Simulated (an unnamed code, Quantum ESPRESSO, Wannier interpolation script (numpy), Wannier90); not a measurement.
# Spin Hall response of SrTl, part 3 of 3

How well does SrTl turn a charge current into a spin current?

Quantum ESPRESSO and Wannier90; PBE, plane waves, spinors with spin–orbit coupling; Wannier interpolation.

So far. Step 8 (Berry-phase sums): The model follows the run's bands within 1.5 eV of the Fermi energy to 29 meV r.m.s. and 102 meV at worst, inside the 50 and 400 meV that were set as limits. Step 8 (Berry-phase sums): On the meshes from coarse to fine the spin Hall component z:xy at 300 K reads 156, 146 and 147 (hbar/e) S/cm. The last step changes it by under 1 %, so at the Fermi energy the sum has settled for this model.

The database entry behind the starting cell is an old determination (1933), so it need not match the best structure at ambient conditions.

## (9) Spin Hall conductivity by postw90

Level of this step: PBE plane-wave DFT on spinors with spin-orbit coupling, PseudoDojo norm-conserving fully relativistic potentials; Wannier interpolation, rigid bands, intrinsic parts (Wannier90).

postw90 gives one component by its own formula, as a check of size and sign.

Contents of w.win:

```
(the same file with)
berry = true
berry_task = shc
shc_method = qiao
berry_kmesh = 20 20 20
shc_alpha = 1
shc_beta = 2
shc_gamma = 3
kubo_adpt_smr = false
kubo_smr_fixed_en_width = 0.05
fermi_energy_min = 8.4377
fermi_energy_max = 10.4377
fermi_energy_step = 0.1
```

The run is started by

```sh
> OMP_NUM_THREADS=1 mpirun -n 2 postw90.x w > shc.out
```

The program printed:

```text
[excerpt: banners, tables of k-points and intermediate centres left out]
                                    SYSTEM
                                    ------
                              Lattice Vectors (Ang)
                    a_1     4.032000   0.000000   0.000000
                    a_2     0.000000   4.032000   0.000000
                    a_3     0.000000   0.000000   4.032000
                   Unit Cell Volume:      65.54832  (Ang^3)
                        Reciprocal-Space Vectors (Ang^-1)
                    b_1     1.558330   0.000000   0.000000
                    b_2     0.000000   1.558330   0.000000
                    b_3     0.000000   0.000000   1.558330
 *----------------------------------------------------------------------------*
 |   Site       Fractional Coordinate          Cartesian Coordinate (Ang)     |
 +----------------------------------------------------------------------------+
 | sr   1   0.00000   0.00000   0.00000   |    0.00000   0.00000   0.00000    |
 | tl   1   0.50000   0.50000   0.50000   |    2.01600   2.01600   2.01600    |
 *----------------------------------------------------------------------------*
 *-------------------------------- POSTW90 -----------------------------------*
 |  Number of Wannier Functions               :                26             |
 |  Number of electrons per state             :                 1             |
 |  Scissor shift applied to conduction bands :             0.000             |
 |  Number of valence bands                   :       not defined             |
 |  Fermi energy     :      21 steps from    8.438 to   10.438 eV             |
 |  Output verbosity (1=low, 5=high)          :                 1             |
 |  Timing Level (1=low, 5=high)              :                 1             |
[... cut ...]
 +----------------------------------------------------------------------------+
 | Completeness relation is fully satisfied [Eq. (B1), PRB 56, 12847 (1997)]  |
 +----------------------------------------------------------------------------+
 |                  b_k Vectors (Ang^-1) and Weights (Ang^2)                  |
 |                  ----------------------------------------                  |
 |            No.         b_k(x)      b_k(y)      b_k(z)        w_b           |
 |            ---        --------------------------------     --------        |
 +----------------------------------------------------------------------------+
 |                           b_k Directions (Ang^-1)                          |
 |                           -----------------------                          |
 |            No.           x           y           z                         |
 |            ---        --------------------------------                     |
 +----------------------------------------------------------------------------+
 Reading restart information from file w.chk :
 written on   at 20:52:20 ... done
 Reading overlaps from w.mmn in get_AA_R
 Reading spin matrices from w.spn in get_SS_R : Created
 Reading spin matrices from w.spn in get_SHC_R : Created
 Reading overlaps from w.mmn in get_SHC_R
 Properties calculated in module  b e r r y
   * Spin Hall Conductivity
     Qiao's SHC (Phys.Rev.B 98.214402)
     Fermi energy scan
 Calculation started
   k-points       wall      diff
 Interpolation grid: 20 20 20
 Using fixed smearing
       fixed smearing width    0.050 eV
 Output data files related to Spin Hall conductivity:
   * w-shc-fermiscan.dat
 All done: postw90 exiting
```

T = 0 K, mesh [20, 20, 20]. Spin Hall conductivity, z:xy against shift of the Fermi energy, zero at the Fermi energy typed for the model:

```
shift of the Fermi energy (eV)  spin Hall conductivity, z:xy ((hbar/e) S/cm)
                        -1.000                                          -149
                        -0.900                                          -110
                        -0.800                                           -52
                        -0.700                                          36.5
                        -0.600                                          90.4
                        -0.500                                           120
                        -0.400                                           134
                        -0.300                                           143
                        -0.200                                           113
                        -0.100                                           128
                         0.000                                           214
                         0.100                                           196
                         0.200                                           665
                         0.300                                           212
                         0.400                                           145
                         0.500                                          82.3
                         0.600                                          -205
                         0.700                                           7.1
                         0.800                                         -37.1
                         0.900                                         -81.3
                         1.000                                         -83.4
```

The scan is centred on the Fermi energy typed for the model. At zero temperature and on this coarse mesh it is a rough check: at zero shift it gives 214, and the dense sum at 300 K gave 147 for this component, at a Fermi energy moved by -169 meV. The two also damp close pairs of states differently (0.05 and 0.02 eV), which matters where spin–orbit splittings are that small.

## (10) A check by hand

The volume an atom is 32.77 Å³, and its cube root, d = 3.20 Å, serves as a length scale. One conductance quantum over that length gives (e²/h)/d = 3.874×10⁻⁵ S / 3.20×10⁻⁸ cm = 1211 S/cm. The computed 147 (ħ/e) × S/cm is 0.12 of that. For a sample with a resistivity of 50 μΩ cm (σ = 2×10⁴ S/cm, a value assumed for the example) the spin Hall angle, θ = (2e/ħ) σ_s/σ, would be 2 × 147/20000 = 1.5 %; authors who leave out the factor 2 quote half of that.

## (11) Outcome

| Property | Result |
| --- | --- |
| spin Hall conductivity z:xy (spin:current,field) at 300 K | 147 (hbar/e) S/cm |
| Wannier functions | 26, miss along the path 29 meV r.m.s. near the Fermi energy |

In words: The spin Hall conductivity z:xy is 147 (hbar/e) S/cm. Within ±1.0 eV this spin Hall component is largest in size, about 270, with the Fermi energy shifted by 0.35 eV, and it changes sign in that range; away from zero shift the mesh wasn't checked. Only the intrinsic part is computed; wherever there are carriers, scattering adds side-jump and skew parts of either sign.

[Logs and program files are shortened in this print: banners, set-up blocks, solver, clock and traceback lines can be left out without a mark of their own.]

[Logs are printed without paths, hosts, clocks, repeated set-up lines and the standing remarks that a program may print on its own settings, such as how far it seeks lower states.]

[Hosts, paths, dates, database ids (printed as entryN), source tags and the programs' standing remarks are cut or masked in the printed files.]

[Where a cell is said to come from a database of computed structures, the database is the Materials Project.]

[Lattice constants of own cells that a recipe calls measured were typed without a cited source.]

[This study's Quantum ESPRESSO runs used version 7.5.]
